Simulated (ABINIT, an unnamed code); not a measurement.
# BAs (P6_3mc): Bethe-Salpeter spectra with ABINIT, part 2 of 3

Wanted: excitons and ε₂ of BAs (P6_3mc), with cost.

ABINIT 10.8.3 and the unnamed code; LDA and many-body steps on it, plane waves. Known limits of the many-body steps: not at the basis limit; no spin-orbit coupling; coarse k mesh; bindings not settled in the k mesh.

So far. Step 4 (Self-energy, 3×3×2 mesh, 76 bands, screening to 119.7 …): The gap on the mesh goes from 1.38 eV to 1.77 eV, a correction of +0.39 eV. Step 5 (Excitons): The lowest state lies at 2.169 eV, 0.250 eV under the direct gap.

### Step 6. Triplet (no exchange term)

Level of this step: Bethe-Salpeter equation on LDA with a scissors shift, plane waves, norm-conserving pseudopotentials (ABINIT).

run.abi

```
acell 3*1.0 Angstrom
rprim 
  3.390934005812 -0.000000000003 0.000000000000
  -1.695467002904 2.936634991591 0.000000000000
  0.000000000000 0.000000000000 5.609546000000
ntypat 2
znucl 5 33
natom 4
typat 1 1 2 2
xred 
  0.333333333333 0.666666666667 0.374676000000
  0.666666666667 0.333333333333 0.874676000000
  0.333333333333 0.666666666667 0.000323000000
  0.666666666667 0.333333333333 0.500323000000
pp_dirpath "pseudos"
pseudos "B.upf, As.upf"
ecut 44
ngkpt 3 3 2
nshiftk 1
shiftk 0 0 0
kptopt 1
chksymbreak 0
istwfk *1
occopt 1
irdwfk 1
optdriver 99
bs_calctype 1
mbpt_sciss 0.391 eV
bs_loband 22
nband 32
bs_exchange_term 0
bs_coulomb_term 11
bs_coupling 0
bs_algorithm 1
bs_freq_mesh 0 6 0.05 eV
zcut 0.15 eV
ecuteps 4
ecutwfn 22
inclvkb 2
irdscr 1
indata_prefix "in"
outdata_prefix "out"
tmpdata_prefix "tmp"
```

The run is started by

```bash
$ OMP_NUM_THREADS=1 mpirun -n 4 abinit run.abi > log
```

Numbers of over 12 decimals in the logs are rounded to 6 here.

Log:

```text
.Version 10.8.3 of ABINIT. v10.8.2 released Aug 2026.

 Symmetries : space group P6_3 m c (#186); Bravais hP (primitive hexag.)
[... echo of the input left out ...]
== DATASET  1 ==================================================================
-   mpi_nproc: 4, omp_nthreads: 1 (-1 if OMP is not activated)

--- !DatasetInfo
iteration_state: {dtset: 1, }
dimensions: {natom: 4, nkpt: 6, mband: 32, nsppol: 1, nspinor: 1, nspden: 1, mpw: 1866, }
cutoff_energies: {ecut:  22.0, pawecutdg:  -1.0, }
electrons: {nelect:   5.20000000E+01, charge:   0.00000000E+00, occopt:   1.00000000E+00, tsmear:   1.00000000E-02, }

 Exciton: Calculation of dielectric properties by solving the Bethe-Salpeter equation
 in frequency domain and reciprocal space on a transitions basis set.
 Based on a program developed by L. Reining, V. Olevano, F. Sottile,
 S. Albrecht, and G. Onida. Incorporated in ABINIT by M. Giantomassi.

.Using double precision arithmetic ; gwpc =  8

[... cell and pseudopotentials left out ...]
--------------------------------------------------------------------------------

 ==== K-mesh for the wavefunctions ====
 Number of points in the irreducible wedge :     6
[... list of points left out ...]
 Together with 12 symmetry operations and time-reversal symmetry
 yields    18 points in the full Brillouin Zone.

 ==== Q-mesh for the screening function ====
 Number of points in the irreducible wedge :     6
[... list of points left out ...]
 Together with 12 symmetry operations and time-reversal symmetry
 yields    18 points in the full Brillouin Zone.

 vcoul_init : cutoff-mode = AUXILIARY_FUNCTION
 q-points for optical limit:   1
     1)      0.000010    0.000020    0.000030
 setmesh: FFT mesh size selected  =    18x   18x   32
[...]
q = (  0.000000  0.000000  1.687123) [r.l.u.]
 Number of electrons calculated from density =   51.3362; Expected =   52.0000
 average of density, n =  0.136185
 r_s =    1.2058
 omega_plasma =   35.5976 [eV]

. Writing resonant excitonic Hamiltonian on file out_BSR; file size=   0.00 [Gb].
 Direct diagonalization of the resonant excitonic Hamiltonian, Matrix size= 540
. Using LAPACK sequential version.
 Excitonic eigenvalues in eV up to n=   32
   2.11471   2.11477   2.48399   2.77989   2.79370   2.79434   2.81287   3.06324
   3.06357   3.10476   3.13152   3.13158   3.17140   3.17145   3.21661   3.21686
   3.23378   3.47496   3.82951   3.83145   4.00822   4.01162   4.11693   4.12053
   4.12225   4.12601   4.12823   4.12913   4.13015   4.17621   4.21672   4.21681

 First excitonic eigenvalue=    2.11 [eV]
 Last  excitonic eigenvalue=   15.56 [eV]

 GW  direct gap       2.42  0.00 [eV]
 EXC direct gap       2.11  0.00 [eV]
 EXC binding energy   0.31  0.00 [eV]

 Excitonic eigenvalues up to the GW energy gap [eV]
  1 (  2.11  0.00)
  2 (  2.11  0.00)

 Macroscopic dielectric function:
 omega [eV] <KS_RPA_nlf>  <GW_RPA_nlf>  <BSE>
   0.0000  14.7967   0.0000  13.7703   0.0000  16.6704   0.0000
   0.0500  14.7983   0.0093  13.7715   0.0072  16.6726   0.0131
   0.1000  14.8029   0.0187  13.7751   0.0144  16.6791   0.0263
[...]
0.4000  14.8965   0.0759  13.8475   0.0586  16.8110   0.1072
   0.4500  14.9233   0.0858  13.8682   0.0662  16.8488   0.1212

 Writing KS-RPA macroscopic dielectric function without local fields to file: out_RPA_NLF_MDF
 Writing GW-RPA macroscopic dielectric function without local fields to file: out_GW_NLF_MDF
 Writing EXC Macroscopic dielectric function to file: out_EXC_MDF

== END DATASET(S) ==============================================================
================================================================================

 -outvars: echo values of variables after computation  --------
           etotal      0.0000000000E+00
            nband          32
             nkpt           6
          spgroup         186
 [... the other variables as echoed above ...]

 Calculation completed.
```

The lowest triplet lies at 2.115 eV; without spin-orbit coupling triplets are dark, so no spectrum is read.

### Step 7. Beyond Tamm-Dancoff

run.abi: that of step 6 with these lines changed.

```diff
@@ -30,5 +30,5 @@
 nband 32
-bs_exchange_term 0
+bs_exchange_term 1
 bs_coulomb_term 11
-bs_coupling 0
+bs_coupling 1
 bs_algorithm 1
```

Log:

```text
.Version 10.8.3 of ABINIT. v10.8.2 released Aug 2026.

 Symmetries : space group P6_3 m c (#186); Bravais hP (primitive hexag.)
[... echo of the input left out ...]
== DATASET  1 ==================================================================
-   mpi_nproc: 4, omp_nthreads: 1 (-1 if OMP is not activated)

--- !DatasetInfo
iteration_state: {dtset: 1, }
dimensions: {natom: 4, nkpt: 6, mband: 32, nsppol: 1, nspinor: 1, nspden: 1, mpw: 1866, }
cutoff_energies: {ecut:  22.0, pawecutdg:  -1.0, }
electrons: {nelect:   5.20000000E+01, charge:   0.00000000E+00, occopt:   1.00000000E+00, tsmear:   1.00000000E-02, }

 Exciton: Calculation of dielectric properties by solving the Bethe-Salpeter equation
 in frequency domain and reciprocal space on a transitions basis set.
 Based on a program developed by L. Reining, V. Olevano, F. Sottile,
 S. Albrecht, and G. Onida. Incorporated in ABINIT by M. Giantomassi.

.Using double precision arithmetic ; gwpc =  8

[... cell and pseudopotentials left out ...]
--------------------------------------------------------------------------------

 ==== K-mesh for the wavefunctions ====
 Number of points in the irreducible wedge :     6
[... list of points left out ...]
 Together with 12 symmetry operations and time-reversal symmetry
 yields    18 points in the full Brillouin Zone.

 ==== Q-mesh for the screening function ====
 Number of points in the irreducible wedge :     6
[... list of points left out ...]
 Together with 12 symmetry operations and time-reversal symmetry
 yields    18 points in the full Brillouin Zone.

 vcoul_init : cutoff-mode = AUXILIARY_FUNCTION
 q-points for optical limit:   1
     1)      0.000010    0.000020    0.000030
 setmesh: FFT mesh size selected  =    18x   18x   32
[...]
q = (  0.883220  0.000000  0.000000) [r.l.u.]
 q = (  0.000000  0.883220  0.000000) [r.l.u.]
 q = (  0.000000  0.000000  1.687123) [r.l.u.]
 q = (  1.019855 -0.509927  0.000000) [r.l.u.]
 q = ( -0.000000  0.883220  0.000000) [r.l.u.]
 q = (  0.000000  0.000000  1.687123) [r.l.u.]
 Number of electrons calculated from density =   51.3362; Expected =   52.0000
 average of density, n =  0.136185
 r_s =    1.2058
 omega_plasma =   35.5976 [eV]

. Writing resonant excitonic Hamiltonian on file out_BSR; file size=   0.00 [Gb].
. Writing coupling excitonic Hamiltonian on file out_BSC; file size=   0.00 [Gb].
. Direct diagonalization of the full excitonic Hamiltonian, Matrix size= 1080
. Using LAPACK sequential version to solve FHv = ev with H positive definite.
 First excitonic eigenvalue:    2.17 [eV].
 Last  excitonic eigenvalue:   15.77 [eV].

 GW  direct gap       2.42  0.00 [eV]
 EXC direct gap       2.17  0.00 [eV]
 EXC binding energy   0.25  0.00 [eV]

 Excitonic eigenvalues up to the GW energy gap [eV]
541 (  2.17  0.00)
542 (  2.17  0.00)

 Macroscopic dielectric function:
 omega [eV] <KS_RPA_nlf>  <GW_RPA_nlf>  <BSE>
   0.0000  14.7967   0.0000  13.7703   0.0000  15.0807  -0.0000
   0.0500  14.7983   0.0093  13.7715   0.0072  15.0825   0.0106
   0.1000  14.8029   0.0187  13.7751   0.0144  15.0878   0.0212
[...]
0.4000  14.8965   0.0759  13.8475   0.0586  15.1944   0.0865
   0.4500  14.9233   0.0858  13.8682   0.0662  15.2249   0.0978

 Writing KS-RPA macroscopic dielectric function without local fields to file: out_RPA_NLF_MDF
 Writing GW-RPA macroscopic dielectric function without local fields to file: out_GW_NLF_MDF
 Writing EXC Macroscopic dielectric function to file: out_EXC_MDF

== END DATASET(S) ==============================================================
================================================================================

 -outvars: echo values of variables after computation  --------
           etotal      0.0000000000E+00
            nband          32
             nkpt           6
          spgroup         186
 [... the other variables as echoed above ...]

 Calculation completed.
```

Numbers from this step:

| Property | Result |
| --- | --- |
| direct gap of the transition levels | 2.419 eV |
| transitions in the window | 540 |
| lowest state | 2.17 eV |
| binding of the lowest state below the direct gap | 0.2492 eV |
| Coulomb term of one mesh cell | 0.2899 eV |

The binding is 0.86 times the screened Coulomb term of one mesh cell (0.29 eV), so it is not shown settled.

The lowest state lies at 2.170 eV, 0.249 eV under the direct gap.

### Step 8. Dielectric constant by perturbation theory

This step: unnamed code; DFT, LDA, linear response to an electric field, plane waves, PAW.

The response to a uniform field gives ε∞, a yardstick for the screening that GW builds on its mesh.

input.yaml

```yaml
crystal:
  lattice:
    - [3.3909340058, 0.0, 0.0]
    - [-1.6954670029, 2.9366349916, 0.0]
    - [0.0, 0.0, 5.609546]
  atoms:
    - { symbol: B, position: [0.3333333333, 0.6666666667, 0.374676] }
    - { symbol: B, position: [0.6666666667, 0.3333333333, 0.874676] }
    - { symbol: As, position: [0.3333333333, 0.6666666667, 0.000323] }
    - { symbol: As, position: [0.6666666667, 0.3333333333, 0.500323] }
kpoints:
  mp_grid: { grid: [6, 6, 4] }
hamiltonian:
  xc: lda
scf:
  occupations: { method: fixed }
dielectric: {}
```

The run is started by

```bash
$ dft run input.yaml --threads 4 --pin off --max-ram 7372MiB --backend cpu --events-out ev --progress --plain --runs-dir out
```

Log:

```text
Engine: dft, aarch64-unknown-linux-gnu
Pseudopotentials: kind: paw
Pseudopotential: B, paw, valence charge 3, recommended cutoff 420 eV (normal), B.paw
Pseudopotential: As, paw, valence charge 15, recommended cutoff 420 eV (normal), As.paw
Functional definition: SPW92
  exchange = slater_x
  correlation = pw_c
Crystal: 4 atoms, lattice volume = 55.859 Å³
[...]
0.00000   -0.41322   -0.00000
[...]
site 2:
[...]
-0.00000   -0.00000    0.41196
    site 3:
         0.41322   -0.00000    0.00000
        -0.00000    0.41322    0.00000
        -0.00000   -0.00000    0.41196
  Z* charge neutrality: 1.367e-2 e pre-enforcement
  solved inside a basis spanned on kpoints, on 10×10×6 k-points, its susceptibility summed on 14×14×8: ε∞ is read to err by 4.6e-2, Z* by 2.1e-2 e (field_mesh: kpoints solves on kpoints); Z* is corrected for what the basis lacks
[key lines of the parts left out:]
SCF converged after 8 iterations
Free energy (F): -9846.937595 eV
Fermi energy:    10.674551 eV
```

Wall time 26 s (4 threads); peak memory 0.74 GiB.

The field response gives a mean ε∞ of 9.71, which the model screening below takes as its input.

### Step 9. Model screening

This step: ABINIT 10.8.3; Bethe-Salpeter equation on LDA with a scissors shift, plane waves, norm-conserving pseudopotentials.

run.abi: that of step 7 with these lines changed.

```diff
@@ -29,8 +29,8 @@
 bs_loband 22
-nband 32
+nband 33
 bs_exchange_term 1
-bs_coulomb_term 11
-bs_coupling 1
-bs_algorithm 1
-bs_freq_mesh 0 6 0.05 eV
+bs_coulomb_term 21
+bs_coupling 0
+bs_algorithm 2
+bs_freq_mesh 0 8 0.05 eV
 zcut 0.15 eV
@@ -39,3 +39,6 @@
 inclvkb 2
-irdscr 1
+mdf_epsinf 9.7
+irdden 1
+bs_haydock_niter 300
+bs_haydock_tol -0.02 0
 indata_prefix "in"
```

The run is started by

```bash
$ OMP_NUM_THREADS=1 mpirun -n 4 abinit run.abi > log
```

Log:

```text
.Version 10.8.3 of ABINIT. v10.8.2 released Aug 2026.

 Symmetries : space group P6_3 m c (#186); Bravais hP (primitive hexag.)
[... echo of the input left out ...]
== DATASET  1 ==================================================================
-   mpi_nproc: 4, omp_nthreads: 1 (-1 if OMP is not activated)

--- !DatasetInfo
iteration_state: {dtset: 1, }
dimensions: {natom: 4, nkpt: 6, mband: 33, nsppol: 1, nspinor: 1, nspden: 1, mpw: 1866, }
cutoff_energies: {ecut:  22.0, pawecutdg:  -1.0, }
[...]
0.0500  14.9718   0.0094  13.9346   0.0073  16.0144   0.0115
   0.1000  14.9765   0.0188  13.9382   0.0146  16.0202   0.0231
[...]
0.4000  15.0709   0.0765  14.0112   0.0591  16.1359   0.0940
   0.4500  15.0979   0.0865  14.0321   0.0667  16.1691   0.1063

== END DATASET(S) ==============================================================
================================================================================

 -outvars: echo values of variables after computation  --------
           etotal      0.0000000000E+00
            nband          33
             nkpt           6
          spgroup         186
 [... the other variables as echoed above ...]

 Calculation completed.
```

Numbers from this step:

```yaml
direct_gap_of_the_transition_levels: 2.419 eV
transitions_in_the_window: 630
coulomb_term_of_one_mesh_cell: 0.4210 eV
```

### Step 10. Empty states on the mesh, 6×6×4 mesh, 42 bands

This step: DFT, LDA, plane waves, norm-conserving pseudopotentials.

run.abi

```
acell 3*1.0 Angstrom
rprim 
  3.390934005812 -0.000000000003 0.000000000000
  -1.695467002904 2.936634991591 0.000000000000
  0.000000000000 0.000000000000 5.609546000000
ntypat 2
znucl 5 33
natom 4
typat 1 1 2 2
xred 
  0.333333333333 0.666666666667 0.374676000000
  0.666666666667 0.333333333333 0.874676000000
  0.333333333333 0.666666666667 0.000323000000
  0.666666666667 0.333333333333 0.500323000000
pp_dirpath "pseudos"
pseudos "B.upf, As.upf"
ecut 44
ngkpt 6 6 4
nshiftk 1
shiftk 0.11 0.21 0.31
kptopt 3
chksymbreak 0
iscf -2
irdden 1
istwfk *1
nband 42
nbdbuf 4
tolwfr 1e-09
nstep 60
prtvol 0
indata_prefix "in"
outdata_prefix "out"
tmpdata_prefix "tmp"
```

Log:

```text
.Version 10.8.3 of ABINIT. v10.8.2 released Aug 2026.

 Symmetries : space group P6_3 m c (#186); Bravais hP (primitive hexag.)
[... echo of the input left out ...]
== DATASET  1 ==================================================================
-   mpi_nproc: 4, omp_nthreads: 1 (-1 if OMP is not activated)

--- !DatasetInfo
iteration_state: {dtset: 1, }
dimensions: {natom: 4, nkpt: 144, mband: 42, nsppol: 1, nspinor: 1, nspden: 1, mpw: 5299, }
cutoff_energies: {ecut:  44.0, pawecutdg:  -1.0, }
[...]
0.27235    0.27745    0.36391    0.38123    0.38788    0.40060    0.46163    0.48718
   0.49189    0.60123    0.63472    0.64199    0.64870    0.70991    0.73593    0.76059
   0.77332    0.82993
 prteigrs : prtvol=0 or 1, do not print more k-points.

== END DATASET(S) ==============================================================
================================================================================

 -outvars: echo values of variables after computation  --------
            nband          42
             nkpt         144
          spgroup         186
 [... the other variables as echoed above ...]

 Calculation completed.
```

This step gave:

```yaml
gap: 1.303 eV
k_of_the_valence_top: 0.0183, 0.035, 0.0775
k_of_the_conduction_bottom: 0.0183, -0.465, 0.0775
least_direct_gap: 2.353 eV
k_points_computed: 144
lowest_point_of_the_top_converged_band_above_the_valence_top: 11.24 eV
```

On this mesh the gap is 1.303 eV.

### Step 11. Denser, shifted k mesh (6×6×4)

This step: Bethe-Salpeter equation on LDA with a scissors shift, plane waves, norm-conserving pseudopotentials.

run.abi: that of step 10 with these lines changed.

```diff
@@ -22,10 +22,23 @@
 chksymbreak 0
-iscf -2
+istwfk *1
+occopt 1
+irdwfk 1
+optdriver 99
+bs_calctype 1
+mbpt_sciss 0.391 eV
+bs_loband 22
+nband 33
+bs_exchange_term 1
+bs_coulomb_term 21
+bs_coupling 0
+bs_algorithm 2
+bs_freq_mesh 0 9 0.05 eV
+zcut 0.15 eV
+ecuteps 3
+ecutwfn 22
+inclvkb 2
+mdf_epsinf 9.7
 irdden 1
-istwfk *1
-nband 42
-nbdbuf 4
-tolwfr 1e-09
-nstep 60
-prtvol 0
+bs_haydock_niter 300
+bs_haydock_tol -0.02 0
 indata_prefix "in"
```

Log:

```text
.Version 10.8.3 of ABINIT. v10.8.2 released Aug 2026.

 Symmetries : space group P6_3 m c (#186); Bravais hP (primitive hexag.)
[... echo of the input left out ...]
== DATASET  1 ==================================================================
-   mpi_nproc: 4, omp_nthreads: 1 (-1 if OMP is not activated)

--- !DatasetInfo
iteration_state: {dtset: 1, }
dimensions: {natom: 4, nkpt: 144, mband: 33, nsppol: 1, nspinor: 1, nspden: 1, mpw: 1871, }
cutoff_energies: {ecut:  22.0, pawecutdg:  -1.0, }
[...]
0.0500  10.0255   0.0050   9.4146   0.0039  10.4879   0.0056
   0.1000  10.0280   0.0099   9.4165   0.0079  10.4908   0.0113
[...]
0.4000  10.0779   0.0403   9.4561   0.0319  10.5474   0.0458
   0.4500  10.0921   0.0455   9.4673   0.0360  10.5635   0.0517

== END DATASET(S) ==============================================================
================================================================================

 -outvars: echo values of variables after computation  --------
           etotal      0.0000000000E+00
            nband          33
             nkpt         144
          spgroup         186
 [... the other variables as echoed above ...]

 Calculation completed.
```

This step gave:

```
direct gap of the transition levels : 2.743 eV
transitions in the window           : 5040
Coulomb term of one mesh cell       : 0.2105 eV
```

Mean over the three Cartesian directions of q; broadening 0.15 eV; transition window only. Limits: finite bands, cutoff and mesh; no spin-orbit coupling; exciton not shown settled in the k mesh. ε₂ against photon energy; read off at these points:

```
photon energy (eV)     BSE  no electron-hole interaction  Kohn-Sham, no shift
              0.00       0                             0                    0
              0.50  0.0585                        0.0406               0.0514
              1.00   0.126                        0.0861                0.110
              1.50   0.215                         0.143                0.189
              2.00   0.354                         0.225                0.313
              2.50   0.642                         0.364                0.594
              3.00    1.78                         0.726                 2.05
              3.50    5.69                          2.43                 3.65
              4.00    9.50                          3.58                 7.52
              4.50    23.3                          8.76                 15.2
              4.90    36.9                          15.4                 29.5
              5.00    36.6                          19.1                 30.6
              5.40    23.7                          30.6                 26.1
              5.50    21.9                          29.6                 25.2
              6.00    15.6                          24.3                 18.0
              6.50    9.88                          16.3                 12.6
              7.00    7.54                          11.7                 10.1
              7.50    5.77                          9.64                 7.55
              8.00    4.26                          7.17                 5.49
              8.50    3.78                          5.28                 4.98
              9.00    2.43                          4.52                 3.11
```

(Part 2 of 3 ends here.)

[Paths, hosts, dates, memory and timing lines, banners, echoed tables and standing remarks are left out of the program output.]

[Logs are printed without paths, hosts, clocks, repeated set-up lines and the standing remarks that a program may print on its own settings, such as how far it seeks lower states.]

[Runs of the session that timed out or met a known fault of the program may be left out.]

[Hosts, paths, dates, database ids (printed as entryN), source tags and the programs' standing remarks are cut or masked in the printed files.]

[G0W0 gaps are taken among the corrected bands and points alone; a level outside them can change the order at an edge.]

[Where the unnamed code stands beside ABINIT at settings called matched, ABINIT's density can come from a denser mesh and the files from another edition; pairs whose starting gaps differed by over 0.03 eV were left out, so agreement reads better than it is.]
